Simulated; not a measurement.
# Charge state 0 of Be_Al in AlN (P6_3mc)

Wanted: the geometry of Be_Al at charge 0 in AlN (P6_3mc), and the states that it brings. We take a cell of 96 host atoms with 1 Al taken out and 1 Be put in.

Method: plane-wave PAW DFT, LDA; relaxation and single points of a defect supercell.

### Step 1. The starting structure

The cell holds 96 atoms: 47 Al, 48 N and 1 Be. Its edges and angles: a = 10.700 Å, b = 10.700 Å, c = 9.887 Å, α = 90.0°, β = 90.0°, γ = 120.0°. It derives from AlN (space group P6_3mc). Nearest the centre at fractional (0.667, 0.667, 0.500): Be77 at 0.00 Å, N82 at 1.88 Å, N84 at 1.88 Å, N83 at 1.88 Å, N92 at 1.89 Å, Al73 at 3.05 Å, Al75 at 3.05 Å, Al74 at 3.05 Å.

Known beforehand: the electronic dielectric constant, (4.45, 4.45, 4.68), and the static one, (7.99, 7.99, 9.48), computed on the host (DFPT, PBEsol, on the LDA cell), and a cell off the functional's own equilibrium shifts the ionic part.

The cell's shortest repeat is 9.9 Å.

The total moment is held at 1 μB.

### Step 2. Relaxation, LDA

Each atom starts 0.05 Å or so off its site in a random direction: a symmetric start keeps its symmetry, and would miss off-centre moves and Jahn–Teller distortions. Forces are taken at the zone centre alone. The electron count is odd, so at least one spin is unpaired; this run locks the moment at 1 μB.

File q0_M1.relax_smeared/input.yaml:

```yaml
crystal:
  lattice:
    - [4.63311296, 2.67492902, 0.0]
    - [-4.63311296, 2.67492902, 0.0]
    - [0.0, 0.0, 4.94343938]
  atoms:
    - { symbol: Al, position: [0.0, 0.33333333, 0.50002017] }
    - { symbol: Al, position: [0.33333333, 0.0, 0.50002017] }
    - { symbol: Al, position: [0.66666667, 0.66666667, 0.50002017] }
    - { symbol: Al, position: [0.0, 0.66666667, 1.00001607] }
    - { symbol: Al, position: [0.33333333, 0.33333333, 1.00001607] }
    - { symbol: Al, position: [0.66666667, 0.0, 1.00001607] }
    - { symbol: "N", position: [0.0, 0.66666667, 0.38197223] }
    - { symbol: "N", position: [0.33333333, 0.33333333, 0.38197223] }
    - { symbol: "N", position: [0.66666667, 0.0, 0.38197223] }
    - { symbol: "N", position: [0.0, 0.33333333, 0.88197153] }
    - { symbol: "N", position: [0.33333333, 0.0, 0.88197153] }
    - { symbol: "N", position: [0.66666667, 0.66666667, 0.88197153] }
  supercell: [2, 2, 2]
  defects: [{ substitution: { at: 76, symbol: Be } }]
basis:
  ecutwfc: 420
  xc_grid: 2
hamiltonian:
  xc: lda
kpoints:
  mp_grid: { grid: [1, 1, 1] }
magnetization:
  spin_polarized: true
  initial_magnetization: 1
  spin_locking: { lock_magnetization: hard }
scf:
  occupations: { method: fermi_dirac, width: 0.01 }
  max_iter: 60
output:
  forces: true
  charged_corrections: { epsilon: [4.45, 4.45, 4.68], static_epsilon: [7.99, 7.99, 9.48] }
relax:
  f_tol: 0.01
  max_steps: 80
  random_displacement: { amplitude: 0.05, seed: 7284 }
checkpoint:
  write: "../q0_M1.relax_smeared.run"
  compress: false
  write_wavefunctions: true
  write_every: 100000
```

Command:

```sh
$ dft run input.yaml --threads 4 --pin off --max-ram 9420MiB --backend cpu --events-out ev --progress --plain --runs-dir out
```

Numbers of over 12 decimals in the logs are rounded to 6 here.

Log:

```text
[... repeated set-up lines and file paths are left out, and long positions are rounded to six places ...]
Engine: dft, aarch64-unknown-linux-gnu
Pseudopotentials: kind: paw
Pseudopotential: Al, paw, valence charge 3, recommended cutoff 420 eV (normal), Al.paw
Pseudopotential: N, paw, valence charge 5, recommended cutoff 420 eV (normal), N.paw
Pseudopotential: Be, paw, valence charge 2, recommended cutoff 420 eV (normal), Be.paw
Functional definition: SPW92
  exchange = slater_x
  correlation = pw_c
Crystal: 96 atoms, lattice volume = 980.244 Å³
Basis set: ecut = 420 eV, 19239 PW (Γ), exchange–correlation on 144×144×144 points (8 copies of the dense FFT grid, shifted against one another)
Bands: 288, of which v1, the nominal top of the filled ones, is band 192 counted from 1 (191 counted from 0)
Symmetry: 1 space group operations
k-points: 1
Non-local potential: Al, projectors of the file, l = 0: 2, l = 1: 2, l = 2: 1
Non-local potential: N, projectors of the file, l = 0: 2, l = 1: 2, l = 2: 1
Non-local potential: Be, projectors of the file, l = 0: 2, l = 1: 2, l = 2: 1
PAW form: soft (Blöchl's): semilocal exchange-correlation on the pseudo side does not see the compensation charge
PAW frozen core: Al, regenerated for the run's functional, and the local potential with it (the file was generated under x = pbe(κ = 0.804, μ = 0.219515), c = pbe(β = 0.066725))
PAW frozen core: N, regenerated for the run's functional, and the local potential with it (the file was generated under x = pbe(κ = 0.804, μ = 0.219515), c = pbe(β = 0.066725))
PAW frozen core: Be, regenerated for the run's functional, and the local potential with it (the file was generated under x = pbe(κ = 0.804, μ = 0.219515), c = pbe(β = 0.066725))
PAW one-centre angular grid: Al, 110 points (default); XC on 64 Gauss nodes
PAW one-centre angular grid: N, 110 points (default); XC on 64 Gauss nodes
PAW one-centre angular grid: Be, 110 points (default); XC on 64 Gauss nodes
Initial density: superposition of atomic densities (chi_scale 0.1, normalization cell, long waves kept (reshape's long-wave potential 0.05 eV rms))
Starting moments: Σ|m| = 1 μB on 96 of 96 sites
Initial wavefunctions: pseudopotential atomic-orbital guess
Functional: x = slater, c = lda
SCF iter   1: F=—  HF=-42354.078921 eV  |F-HF|=—  |Δ(HF+E_count)|=         —  Δρ=6.89e-2 (↑6.89e-2 ↓6.87e-2)  dr2=2.23e2  dr2_m=1.96e-1  M=1.000 μB ∫|m|=1.019 μB  β_m=0.30  ethr=3.10e-3  ⟨swp⟩=6.0  Hψ=2506  notcnv=0  defer=44
preconditioner: auto → Resta (q_TF=auto, 2.333 Å⁻¹)  ε∞=3.6  [insulator: Δε(μ)=0.071 eV  Ē_g=14.268 eV  σ=0.010 eV  W_gap=0.94  n_scr=198 (ndim 8)  ℏωp=23.2 eV  f_vac=0.000  D(μ)=5.48/eV (n_scr^D=20)  ε∞_Penn≈3.6]
spin=Collinear: Resta preconditioning applied to the charge; magnetization (m = ρ↑ − ρ↓) channel mixes plain (no charge-response kernel on spin).
SCF iter   2: F=—  HF=-42299.207441 eV  |F-HF|=—  |Δ(HF+E_count)|=    5.49e1  Δρ=3.28e-2 (↑3.28e-2 ↓3.27e-2)  dr2=5.16e1  dr2_m=6.72e-2  M=1.000 μB ∫|m|=1.025 μB  β_m=0.42  ethr=3.10e-3  ⟨swp⟩=3.0  Hψ=1076  notcnv=0  defer=174
SCF iter   3: F=—  HF=-42283.575203 eV  |F-HF|=—  |Δ(HF+E_count)|=    1.56e1  Δρ=1.76e-2 (↑1.39e-2 ↓1.76e-2)  dr2=6.77e0  dr2_m=1.95e-1  M=1.000 μB ∫|m|=1.080 μB  β_m=0.52  ethr=3.10e-3  ⟨swp⟩=3.0  Hψ=812  notcnv=0  defer=174
SCF iter   4: F=—  HF=-42282.403329 eV  |F-HF|=—  |Δ(HF+E_count)|=    1.17e0  Δρ=9.59e-3 (↑7.48e-3 ↓9.59e-3)  dr2=2.44e0  dr2_m=4.70e-2  M=1.000 μB ∫|m|=1.070 μB  β_m=0.56  ethr=1.77e-3  ⟨swp⟩=2.0  Hψ=781  notcnv=0  defer=174
SCF iter   5: F=—  HF=-42281.885702 eV  |F-HF|=—  |Δ(HF+E_count)|=   5.18e-1  Δρ=4.54e-3 (↑9.51e-4 ↓4.54e-3)  dr2=3.30e-1  dr2_m=4.07e-2  M=1.000 μB ∫|m|=1.085 μB  β_m=0.56  ethr=6.37e-4  ⟨swp⟩=2.0  Hψ=714  notcnv=0  defer=174
SCF iter   6: F=—  HF=-42281.852953 eV  |F-HF|=—  |Δ(HF+E_count)|=   3.27e-2  Δρ=2.92e-3 (↑5.31e-4 ↓2.92e-3)  dr2=1.12e-1  dr2_m=1.88e-2  M=1.000 μB ∫|m|=1.085 μB  β_m=0.78  ethr=8.62e-5  ⟨swp⟩=2.0  Hψ=551  notcnv=0  defer=174
SCF iter   7: F=—  HF=-42281.844854 eV  |F-HF|=—  |Δ(HF+E_count)|=   8.10e-3  Δρ=9.07e-4 (↑4.27e-4 ↓9.07e-4)  dr2=1.67e-2  dr2_m=1.25e-3  M=1.000 μB ∫|m|=1.077 μB  β_m=0.65  ethr=2.92e-5  ⟨swp⟩=2.5  Hψ=709  notcnv=0  defer=174
SCF iter   8: F=—  HF=-42281.843811 eV  |F-HF|=—  |Δ(HF+E_count)|=   1.04e-3  Δρ=1.32e-3 (↑1.06e-4 ↓1.32e-3)  dr2=2.25e-2  dr2_m=3.75e-3  M=1.000 μB ∫|m|=1.080 μB  β_m=0.76  ethr=4.35e-6  ⟨swp⟩=2.0  Hψ=828  notcnv=0  defer=174
SCF iter   9: F=—  HF=-42281.843310 eV  |F-HF|=—  |Δ(HF+E_count)|=   5.01e-4  Δρ=7.71e-4 (↑1.19e-4 ↓7.71e-4)  dr2=8.40e-3  dr2_m=1.23e-3  M=1.000 μB ∫|m|=1.083 μB  β_m=0.57  ethr=4.35e-6  ⟨swp⟩=3.0  Hψ=716  notcnv=0  defer=174
SCF iter  10: F=—  HF=-42281.842828 eV  |F-HF|=—  |Δ(HF+E_count)|=   4.82e-4  Δρ=4.98e-4 (↑3.54e-5 ↓4.98e-4)  dr2=3.25e-3  dr2_m=5.43e-4  M=1.000 μB ∫|m|=1.082 μB  β_m=0.49  ethr=2.19e-6  ⟨swp⟩=2.0  Hψ=408  notcnv=0  defer=174
SCF iter  11: F=—  HF=-42281.842612 eV  |F-HF|=—  |Δ(HF+E_count)|=   2.16e-4  Δρ=1.06e-4 (↑1.75e-5 ↓1.06e-4)  dr2=1.66e-4  dr2_m=2.47e-5  M=1.000 μB ∫|m|=1.082 μB  β_m=0.51  ethr=8.49e-7  ⟨swp⟩=1.5  Hψ=547  notcnv=0  defer=174
SCF iter  12: F=—  HF=-42281.843681 eV  |F-HF|=—  |Δ(HF+E_count)|=   1.07e-3  Δρ=3.27e-5 (↑9.08e-6 ↓3.27e-5)  dr2=1.62e-5  dr2_m=2.20e-6  M=1.000 μB ∫|m|=1.082 μB  β_m=0.57  ethr=4.34e-8  ⟨swp⟩=1.5  Hψ=634  notcnv=0  defer=174
SCF iter  13: F=—  HF=-42281.843680 eV  |F-HF|=—  |Δ(HF+E_count)|=   8.97e-7  Δρ=1.45e-5 (↑2.03e-6 ↓1.45e-5)  dr2=2.68e-6  dr2_m=4.90e-7  M=1.000 μB ∫|m|=1.082 μB  β_m=0.58  ethr=4.23e-9  ⟨swp⟩=2.0  Hψ=565  notcnv=0  defer=174
SCF iter  14: F=-42281.843680 eV  HF=-42281.843680 eV  |F-HF|=4.09e-8  |Δ(HF+E_count)|=   1.44e-7  Δρ=1.90e-6 (↑9.25e-7 ↓1.90e-6)  dr2=6.25e-8  dr2_m=8.22e-9  M=1.000 μB ∫|m|=1.082 μB  ethr=6.53e-10  ⟨swp⟩=2.5  Hψ=967  notcnv=0
SCF 1 converged in 14 iterations: F = -42281.843680 eV  dr2 = 6.25e-8
  greatest PAW one-centre occupation: 0.786 electrons in one spin orbital (limit 2), on the N atom at site 23 (counted from 0), in its partial waves of l = 0
relax step   1: F+E_penalty+E_count = -42281.84367962 eV  Δ(F+E_penalty+E_count) = +0.000e0 eV  max|allowed force component| = 1.760e0 eV/Å  Δτ_max = 0.0000 Å  (14 SCF iters, dr2 threshold 2.50e-6 eV, accepted)
[... the SCF cycles and remarks between the steps are left out from here to the last step ...]
relax step   2: F+E_penalty+E_count = -42283.82384518 eV  Δ(F+E_penalty+E_count) = -1.980e0 eV  max|allowed force component| = 1.008e0 eV/Å  Δτ_max = 0.0950 Å  (8 SCF iters, dr2 threshold 1.00e-4 eV, accepted)
relax step   3: F+E_penalty+E_count = -42284.66667544 eV  Δ(F+E_penalty+E_count) = -8.428e-1 eV  max|allowed force component| = 4.028e-1 eV/Å  Δτ_max = 0.1281 Å  (8 SCF iters, dr2 threshold 6.35e-5 eV, accepted)
relax step   4: F+E_penalty+E_count = -42284.76090859 eV  Δ(F+E_penalty+E_count) = -9.423e-2 eV  max|allowed force component| = 8.289e-2 eV/Å  Δτ_max = 0.0500 Å  (6 SCF iters, dr2 threshold 2.59e-5 eV, accepted)
relax step   5: F+E_penalty+E_count = -42284.76397107 eV  Δ(F+E_penalty+E_count) = -3.062e-3 eV  max|allowed force component| = 2.320e-2 eV/Å  Δτ_max = 0.0184 Å  (7 SCF iters, dr2 threshold 4.29e-7 eV, accepted)
SCF iter   1: F=—  HF=-42284.763276 eV  |F-HF|=—  |Δ(HF+E_count)|=         —  Δρ=2.15e-4 (↑6.73e-5 ↓2.15e-4)  dr2=1.03e-3  dr2_m=8.33e-5  M=1.000 μB ∫|m|=1.102 μB  β_m=0.30  ethr=9.63e-7  ⟨swp⟩=4.0  Hψ=1326  notcnv=0  defer=174
SCF iter   2: F=—  HF=-42284.763146 eV  |F-HF|=—  |Δ(HF+E_count)|=   1.31e-4  Δρ=6.64e-5 (↑5.41e-5 ↓6.64e-5)  dr2=1.16e-4  dr2_m=1.09e-5  M=1.000 μB ∫|m|=1.102 μB  β_m=0.35  ethr=2.70e-7  ⟨swp⟩=2.0  Hψ=812  notcnv=0  defer=174
SCF iter   3: F=—  HF=-42284.763093 eV  |F-HF|=—  |Δ(HF+E_count)|=   5.28e-5  Δρ=3.91e-5 (↑3.21e-5 ↓3.91e-5)  dr2=3.89e-5  dr2_m=4.18e-6  M=1.000 μB ∫|m|=1.102 μB  β_m=0.53  ethr=3.03e-8  ⟨swp⟩=2.0  Hψ=691  notcnv=0  defer=174
SCF iter   4: F=—  HF=-42284.764158 eV  |F-HF|=—  |Δ(HF+E_count)|=   1.06e-3  Δρ=5.90e-6 (↑5.90e-6 ↓5.46e-6)  dr2=7.06e-7  dr2_m=5.66e-8  M=1.000 μB ∫|m|=1.102 μB  β_m=0.66  ethr=1.02e-8  ⟨swp⟩=2.0  Hψ=749  notcnv=0  defer=174
SCF iter   5: F=—  HF=-42284.764158 eV  |F-HF|=—  |Δ(HF+E_count)|=   1.24e-7  Δρ=2.28e-6 (↑1.89e-6 ↓2.28e-6)  dr2=1.56e-7  dr2_m=5.20e-9  M=1.000 μB ∫|m|=1.102 μB  β_m=0.63  ethr=2.61e-11  ⟨swp⟩=3.5  Hψ=1351  notcnv=0
iter 6 did not close the SCF: its close was put off for a magnetic moment that had not settled (scf_convergence_deferred on its scf_iter line)
SCF iter   6: F=-42284.764158 eV  HF=-42284.764158 eV  |F-HF|=1.75e-9  |Δ(HF+E_count)|=   3.13e-8  Δρ=4.93e-7 (↑4.45e-7 ↓4.93e-7)  dr2=5.20e-9  dr2_m=4.65e-10  M=1.000 μB ∫|m|=1.102 μB  β_m=0.74  ethr=2.61e-11  ⟨swp⟩=3.0  Hψ=1334  notcnv=0
SCF iter   7: F=-42284.764158 eV  HF=-42284.764158 eV  |F-HF|=1.08e-9  |Δ(HF+E_count)|=  4.37e-11  Δρ=2.28e-7 (↑1.86e-7 ↓2.28e-7)  dr2=1.56e-9  dr2_m=4.91e-11  M=1.000 μB ∫|m|=1.102 μB  ethr=1.36e-12  ⟨swp⟩=1.0  Hψ=1341  notcnv=0
SCF 6 converged in 7 iterations: F = -42284.764158 eV  dr2 = 1.56e-9
relax step   6: F+E_penalty+E_count = -42284.76415768 eV  Δ(F+E_penalty+E_count) = -1.866e-4 eV  max|allowed force component| = 9.398e-3 eV/Å  Δτ_max = 0.0043 Å  (7 SCF iters, accepted)
NSCF: frozen V_eff on 1 k-points
the band table was solved once a step of the walk had ended and its energy, with any forces and stress, was formed, with the checks that follow a solve (2751 applications of the Hamiltonian). They found nothing against the state; [...]
SCF converged after 7 iterations
Stability checked in part: among states of this total moment the steps that led to this state did not find it unstable. No probe was made; neither looks for a lower state of another moment (fixed_total_moment; see scf.lower_state_search)
Magnetization: 1.0000 μB (192.0000 up, 191.0000 down)
Absolute magnetization: 1.1061 μB (∫|ρ↑−ρ↓|, with the PAW one-centre terms)
Spin contamination: 0.0005 ħ² per cell (⟨S²⟩ above its minimum at these occupations)
Per-site moments (μB) at R_I (Å): [(0.000116494, 0.774603), (0.000116487, 0.774604), (0.000175317, 0.774226), [... 93 left out ...]
Free energy (F): -42284.764158 eV
Harris-Foulkes:  -42284.764158 eV  (|F-HF|=1.08e-9)
Internal energy: -42284.764157 eV  (E = F + TS)
E sigma→0 (E₀):  -42284.764157 eV
Entropy (-TS):   -0.000001 eV (-0.000 meV/atom)
Fermi energy:    7.111266 (↑ 9.253626, ↓ 7.026002) eV
--- Per-component energies (eV) ---
  E_band       = 677.174583
  E_kinetic    = 7649.414986
  E_local      = -10688.150449  (includes V_loc(G=0)·N_el)
  E_nonlocal   = 2759.089268
  E_hartree    = 3651.679413
  E_xc         = -4813.887605
  E_vxc        = -5161.882346  (∫ρ·V_xc dr)
  E_paw        = -26591.056085  (= ΣΔE_a)
  E_vpaw       = -1184.659949  (= ΣTr[D̂ρ^β])
  E_aug_tail   = 0.004373  (compensation charges beyond the density's cutoff)
  E_ewald      = -14258.349137
  E_core_change = 6.491078  (= ΣΔE_core)
  E_smearing   = -0.000001  (= −TS)
  E_closure    = -0.000000  (closes the sum)
  Σ components = -42284.764158   (vs F -42284.764158, Δ=0.00e0)
--- Forces (eV/Å), atoms counted from 1 ---
  atom   1  Al     0.00031115    -0.00120721     0.00006481
  atom   2  Al    -0.00024356    -0.00126633     0.00007525
  [... 70 atoms left out ...]
  atom  73  Al    -0.00152848    -0.00081514    -0.00171727
  atom  74  Al     0.00149620    -0.00094947    -0.00201589
  atom  75  Al    -0.00001164     0.00160512    -0.00176183
  [... 1 atom left out ...]
  atom  77  Be    -0.00039284    -0.00066837    -0.00151873
  [... 4 atoms left out ...]
  atom  82  N     -0.00158857    -0.00080780    -0.00341518
  atom  83  N      0.00188272    -0.00073600    -0.00343643
  atom  84  N      0.00004274     0.00217643    -0.00366799
  atom  85  Al     0.00703050     0.00431662    -0.00192654
  [... 1 atom left out ...]
  atom  87  Al    -0.00011346    -0.00855302    -0.00188600
  [... 4 atoms left out ...]
  atom  92  N      0.00020394    -0.00009433     0.00939812
  [... 4 atoms left out ...]
  max |Σ_I F_I| component: 6.89e-6 eV/Å
--- Band table (eV) ---
  k-point 0 ↑: bands = ["-8.1415", "-7.2345", "-7.2002", "-7.1559", [... 280 left out ...] "17.3441", "17.4870", "17.6811", "17.8794"]
  k-point 0 ↓: bands = ["-8.1247", "-7.2169", "-7.1820", "-7.1423", [... 280 left out ...] "17.3586", "17.5086", "17.7113", "17.8837"]
--- Relaxed structure (6 steps of the walk, 6 accepted, 0 SCFs on fresh bases) ---
  F+E_penalty+E_count = -42284.76415768 eV   max|allowed force component| = 9.398e-3 eV/Å
  atoms:
    - { symbol: Al, position: [-0.000467, 0.166224, 0.250405] }
    - { symbol: Al, position: [0.166015, -0.000257, 0.250404] }
    [... 70 atoms left out ...]
    - { symbol: Al, position: [0.502510, 0.666846, 0.253776] }
    - { symbol: Al, position: [0.666637, 0.502719, 0.253778] }
    - { symbol: Al, position: [0.830766, 0.830974, 0.253775] }
    [... 1 atom left out ...]
    - { symbol: Be, position: [0.666645, 0.666851, 0.496286] }
    [... 4 atoms left out ...]
    - { symbol: N, position: [0.506722, 0.666846, 0.444862] }
    - { symbol: N, position: [0.666636, 0.506932, 0.444862] }
    - { symbol: N, position: [0.826550, 0.826759, 0.444861] }
    - { symbol: Al, position: [0.501328, 0.666846, 0.745196] }
    [... 1 atom left out ...]
    - { symbol: Al, position: [0.831948, 0.832157, 0.745197] }
    [... 4 atoms left out ...]
    - { symbol: N, position: [0.666638, 0.666849, 0.688113] }
    [... 4 atoms left out ...]
```

It took 2.6 min on 4 threads of Arm Neoverse N1, shared host; peak memory 1.8 GiB; 10 min of CPU time.

The steps of the relaxation:

| step | energy less that of the first step (eV) | largest force component (eV/Å) |
| --- | --- | --- |
| 1 | 0.0000 | 1.7601 |
| 2 | -1.9802 | 1.0078 |
| 3 | -2.8230 | 0.4028 |
| 4 | -2.9172 | 0.0829 |
| 5 | -2.9203 | 0.0232 |
| 6 | -2.9205 | 0.0094 |

The atoms that moved most (Å, from the sites as typed, ahead of the random displacement, the mean shift of all atoms taken out):

| atom | dx | dy | dz | length |
| --- | --- | --- | --- | --- |
| N84 | 0.000 | -0.072 | 0.038 | 0.082 |
| N83 | -0.063 | 0.036 | 0.038 | 0.082 |
| N82 | 0.063 | 0.036 | 0.038 | 0.082 |
| Al85 | 0.013 | 0.007 | -0.048 | 0.050 |
| Al86 | -0.013 | 0.007 | -0.048 | 0.050 |
| Al87 | 0.000 | -0.015 | -0.048 | 0.050 |
| Al74 | -0.024 | 0.014 | 0.037 | 0.046 |
| Al73 | 0.024 | 0.014 | 0.037 | 0.046 |

The largest force component ends at 0.0094 eV/Å, within the tolerance of 0.01 eV/Å. The energy fell by 2.92 eV, counted from the randomly displaced start.

Neighbours of Be77 at the end:

| atom | distance (Å) |
| --- | --- |
| N84 | 1.785 |
| N83 | 1.785 |
| N82 | 1.785 |
| N92 | 1.897 |
| Al75 | 2.972 |
| Al74 | 2.972 |
| Al73 | 2.972 |
| Al87 | 3.031 |
| Al86 | 3.031 |
| Al85 | 3.031 |
| N80 | 3.041 |
| Al28 | 3.052 |
| Al54 | 3.052 |
| Al78 | 3.052 |
| Al52 | 3.052 |
| Al76 | 3.052 |

[end of part 1 of 2]

[Logs are printed without paths, hosts, clocks, repeated set-up lines and the standing remarks that a program may print on its own settings, such as how far it seeks lower states.]

[Hosts, paths, dates, database ids (printed as entryN), source tags and the programs' standing remarks are cut or masked in the printed files.]

[A defect's name tells the site on which it was built; relaxed atoms can leave that site.]

[For some hosts the program warned that the k-mesh of the response run may be too coarse for force constants and the static dielectric constant; such warnings are not shown here.]
